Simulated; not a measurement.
# hypothetical KCr2O2: which magnetic order is lowest, part 2 of 2

Wanted: the moments of hypothetical KCr2O2 and the energy of each order that was tried.

Plane-wave spin-polarised DFT; first run at PBE with U = 3.5 eV on Cr d; each input names its own settings.

So far, largest site moment (μB): step 4 (run 1 (ferro ++)) 3.12; step 5 (start 2: antiferro +−) 3.10; step 6 (run 3 (antiferro q=(0,1/2,0) +−+−)) 3.09.

In doubt: couplings from runs with rigid moments are approximate, which bears on exchange couplings and what follows from them.

### Step 7. Order 4, typed as antiferro q=(0,0,1/2) +−−+

The density is converged from the given moments; the state reached depends on that start.

The shells start from the occupation matrices of the lowest run so far, in the hope that the orders share one orbital state.

This order needs a doubled cell of 10 atoms.

This run holds the same structure in another cell (b 14.055 → 7.028 Å, c 7.028 → 14.055 Å).

File input.yaml:

```yaml
crystal:
  lattice:
    - [-2.06539692, 2.06539692, 6.39187219]
    - [2.06539692, -2.06539692, 6.39187219]
    - [4.13079384, 4.13079384, -12.78374438]
  atoms:
    - { symbol: K, position: [0.0, 0.0, 0.0] }
    - { symbol: K, position: [0.0, 0.0, 0.5] }
    - { symbol: Cr, position: [0.75, 0.25, 0.25], spin: 3.0 }
    - { symbol: Cr, position: [0.75, 0.25, 0.75], spin: -3.0 }
    - { symbol: Cr, position: [0.25, 0.75, 0.25], spin: -3.0 }
    - { symbol: Cr, position: [0.25, 0.75, 0.75], spin: 3.0 }
    - { symbol: O, position: [0.23611521, 0.23611521, 0.0] }
    - { symbol: O, position: [0.23611521, 0.23611521, 0.5] }
    - { symbol: O, position: [0.76388479, 0.76388479, 0.0] }
    - { symbol: O, position: [0.76388479, 0.76388479, 0.5] }
magnetization:
  spin_polarized: true
kpoints:
  mp_grid: { grid: [10, 10, 5] }
hamiltonian:
  xc: pbe
  hubbard:
    occupation_matrices:
      a1_more:
        matrix:
          - [0.9371, 0.0, 0.0, 0.0, 0.0]
          - [0.0, 0.9905, 0.0, 0.0, 0.0]
          - [0.0, 0.0, 0.9905, 0.0, 0.0]
          - [0.0, 0.0, 0.0, 0.305, 0.0]
          - [0.0, 0.0, 0.0, 0.0, 0.9837]
      a1_less:
        matrix:
          - [0.0559, 0.0, 0.0, 0.0, 0.0]
          - [0.0, 0.0486, 0.0, 0.0, 0.0]
          - [0.0, 0.0, 0.0486, 0.0, 0.0]
          - [0.0, 0.0, 0.0, 0.1628, 0.0]
          - [0.0, 0.0, 0.0, 0.0, 0.0763]
      a2_more:
        matrix:
          - [0.9371, 0.0, 0.0, 0.0, 0.0]
          - [0.0, 0.9905, 0.0, 0.0, 0.0]
          - [0.0, 0.0, 0.9905, 0.0, 0.0]
          - [0.0, 0.0, 0.0, 0.305, 0.0]
          - [0.0, 0.0, 0.0, 0.0, 0.9837]
      a2_less:
        matrix:
          - [0.0559, 0.0, 0.0, 0.0, 0.0]
          - [0.0, 0.0486, 0.0, 0.0, 0.0]
          - [0.0, 0.0, 0.0486, 0.0, 0.0]
          - [0.0, 0.0, 0.0, 0.1628, 0.0]
          - [0.0, 0.0, 0.0, 0.0, 0.0763]
    sites:
      - { site: 2, l: d, u_eff: 3.5, starting_ns: [{ spin: up, occupation_matrix: a1_more }, { spin: down, occupation_matrix: a1_less }] }
      - { site: 3, l: d, u_eff: 3.5, starting_ns: [{ spin: up, occupation_matrix: a1_less }, { spin: down, occupation_matrix: a1_more }] }
      - { site: 4, l: d, u_eff: 3.5, starting_ns: [{ spin: up, occupation_matrix: a2_less }, { spin: down, occupation_matrix: a2_more }] }
      - { site: 5, l: d, u_eff: 3.5, starting_ns: [{ spin: up, occupation_matrix: a2_more }, { spin: down, occupation_matrix: a2_less }] }
scf:
  occupations: { method: fermi_dirac, width: 0.1 }
  lower_state_search: "off"
checkpoint:
  write: ground.run
  compress: false
  write_wavefunctions: false
  write_every: 100000
```

On the command line:

```bash
$ dft run input.yaml --threads 2 --pin off --max-ram 5120MiB --backend cpu --events-out ev --progress --plain --runs-dir out
```

Run time: 95 s. Hardware: 2 threads of Arm Neoverse V1, shared host; peak memory 2 GiB; 3 min of CPU time.

The run ends antiferromagnetic, with moments up to 3.06 μB, 22.2 meV an atom below the first run in free energy.

### Step 8. Order 5, typed as ferro ++

A self-consistent run from these starting moments shows which magnetic state they lead to.

An open shell under U can end in several orbital states, so this order is run again from the occupation matrices of the lowest run so far.

File input.yaml:

```yaml
crystal:
  lattice:
    - [-2.06539692, 2.06539692, 6.39187219]
    - [2.06539692, -2.06539692, 6.39187219]
    - [2.06539692, 2.06539692, -6.39187219]
  atoms:
    - { symbol: K, position: [0.0, 0.0, 0.0] }
    - { symbol: Cr, position: [0.75, 0.25, 0.5], spin: 3.0 }
    - { symbol: Cr, position: [0.25, 0.75, 0.5], spin: 3.0 }
    - { symbol: O, position: [0.23611521, 0.23611521, 0.0] }
    - { symbol: O, position: [0.76388479, 0.76388479, 0.0] }
magnetization:
  spin_polarized: true
kpoints:
  mp_grid: { grid: [10, 10, 10] }
hamiltonian:
  xc: pbe
  hubbard:
    occupation_matrices:
      a1_more:
        matrix:
          - [0.9371, 0.0, 0.0, 0.0, 0.0]
          - [0.0, 0.9905, 0.0, 0.0, 0.0]
          - [0.0, 0.0, 0.9905, 0.0, 0.0]
          - [0.0, 0.0, 0.0, 0.305, 0.0]
          - [0.0, 0.0, 0.0, 0.0, 0.9837]
      a1_less:
        matrix:
          - [0.0559, 0.0, 0.0, 0.0, 0.0]
          - [0.0, 0.0486, 0.0, 0.0, 0.0]
          - [0.0, 0.0, 0.0486, 0.0, 0.0]
          - [0.0, 0.0, 0.0, 0.1628, 0.0]
          - [0.0, 0.0, 0.0, 0.0, 0.0763]
      a2_more:
        matrix:
          - [0.9371, 0.0, 0.0, 0.0, 0.0]
          - [0.0, 0.9905, 0.0, 0.0, 0.0]
          - [0.0, 0.0, 0.9905, 0.0, 0.0]
          - [0.0, 0.0, 0.0, 0.305, 0.0]
          - [0.0, 0.0, 0.0, 0.0, 0.9837]
      a2_less:
        matrix:
          - [0.0559, 0.0, 0.0, 0.0, 0.0]
          - [0.0, 0.0486, 0.0, 0.0, 0.0]
          - [0.0, 0.0, 0.0486, 0.0, 0.0]
          - [0.0, 0.0, 0.0, 0.1628, 0.0]
          - [0.0, 0.0, 0.0, 0.0, 0.0763]
    sites:
      - { site: 1, l: d, u_eff: 3.5, starting_ns: [{ spin: up, occupation_matrix: a1_more }, { spin: down, occupation_matrix: a1_less }] }
      - { site: 2, l: d, u_eff: 3.5, starting_ns: [{ spin: up, occupation_matrix: a2_more }, { spin: down, occupation_matrix: a2_less }] }
scf:
  occupations: { method: fermi_dirac, width: 0.1 }
  lower_state_search: "off"
checkpoint:
  write: ground.run
  compress: false
  write_wavefunctions: false
  write_every: 100000
```

It took 40 s on 2 threads; peak memory 0.84 GiB; 78 s of CPU time.

The run ends ferromagnetic, with moments up to 3.12 μB.

It ends on the same state as the earlier run of this order.

### Step 9. Energies of the orders

Lowest of the starts tried; no proof of the ground state. Ranking, by row:

| typed order | final state | order kept | energy over the lowest (meV an atom) | energy (meV a magnetic atom) | largest moment (μB) | net moment (μB a cell) | atoms |
| --- | --- | --- | --- | --- | --- | --- | --- |
| antiferro +- | antiferromagnetic | yes | 0 | 0 | 3.098 | 0 | 5 |
| antiferro q=(0,0,1/2) +--+ | antiferromagnetic | yes | 9.625 | 24.06 | 3.065 | 0 | 10 |
| antiferro q=(0,1/2,0) +-+- | antiferromagnetic | yes | 11.66 | 29.14 | 3.094 | 0 | 10 |
| ferro ++ | ferromagnetic | yes | 31.85 | 79.62 | 3.12 | 7.899 | 5 |

### Step 10. Do the couplings give these energies?

Couplings from a run on the lowest state (rigid moments), for some of the shells:

```csv
pair,distance (Å),mean J (meV),range within the shell (meV)
Cr–Cr,2.92,-8.73,0
Cr–Cr,4.13,-0.768,0
Cr–Cr,5.84,0.205,0
Cr–Cr,6.39,-0.150,0
Cr–Cr,6.53,0.653,0
Cr–Cr,7.03,-0.250,0
Cr–Cr,7.61,-0.0787,0.096
Cr–Cr,8.26,0.797,0
```

With E = −Σ J e·e over ordered pairs, summed pair by pair out to 11.23 Å, the orders cost (meV a magnetic atom):

```csv
typed order,self-consistent,from the couplings
antiferro +-,0.0,0.0
"antiferro q=(0,0,1/2) +--+",24.1,23.9
"antiferro q=(0,1/2,0) +-+-",29.1,29.1
ferro ++,79.6,63.9
```

### Step 11. Outcome

| Property | Result |
| --- | --- |
| lowest state found | antiferromagnetic (typed antiferro +−) |
| largest site moment in that state | 3.10 μB |
| net moment a cell in that state | 0 μB |
| next state | antiferromagnetic, 24.1 meV a magnetic atom higher |

What this shows: Of the runs that finished, the antiferromagnetic state from the start «antiferro +−» lies lowest, with moments up to 3.10 μB, 24 meV a magnetic atom below the next, another antiferromagnetic state. The moments on Cr change by no more than 2 % between the orders, so they keep their size. A coupling run on the lowest state with moments reads a negative rotation (-0.94 meV a cell at q = (-0.50, -0.50, -0.50) of its cell, a point of a coarse mesh), so another order, collinear or not, may lie lower; for orders in the ranking the self-consistent energies outweigh this reading. The couplings rank the orders as the self-consistent runs do; the largest miss is 15.7 meV, on an order at 79.6 meV. Over both relaxations the volume changed by +35.8 %. The shortest Cr–Cr distance went from 2.44 to 2.92 Å.

To bear in mind: Only free energies at a smearing of 0.1 eV are compared; with states at the Fermi level the differences shift at zero width. Only the starts of this study were tried, which is no proof of the ground state: further patterns and wavevectors are not in the ranking. The program's own search for lower states was off in the run that this rests on. This state has no gap, for one spin at least. Whether the real crystal is a metal was not checked: correlation or a distortion that this level or cell lacks can open a gap in such compounds, and a U can create order in a metal. The compound is invented; its stability against other structures was not tested.

[Logs and program files are shortened in this print: banners, set-up blocks, solver, clock and traceback lines can be left out without a mark of their own.]

[Logs are printed without paths, hosts, clocks, repeated set-up lines and the standing remarks that a program may print on its own settings, such as how far it seeks lower states.]

[Hosts, paths, dates, database ids (printed as entryN), source tags and the programs' standing remarks are cut or masked in the printed files.]

[Where a cell is said to come from a database of computed structures, the database is the Materials Project.]
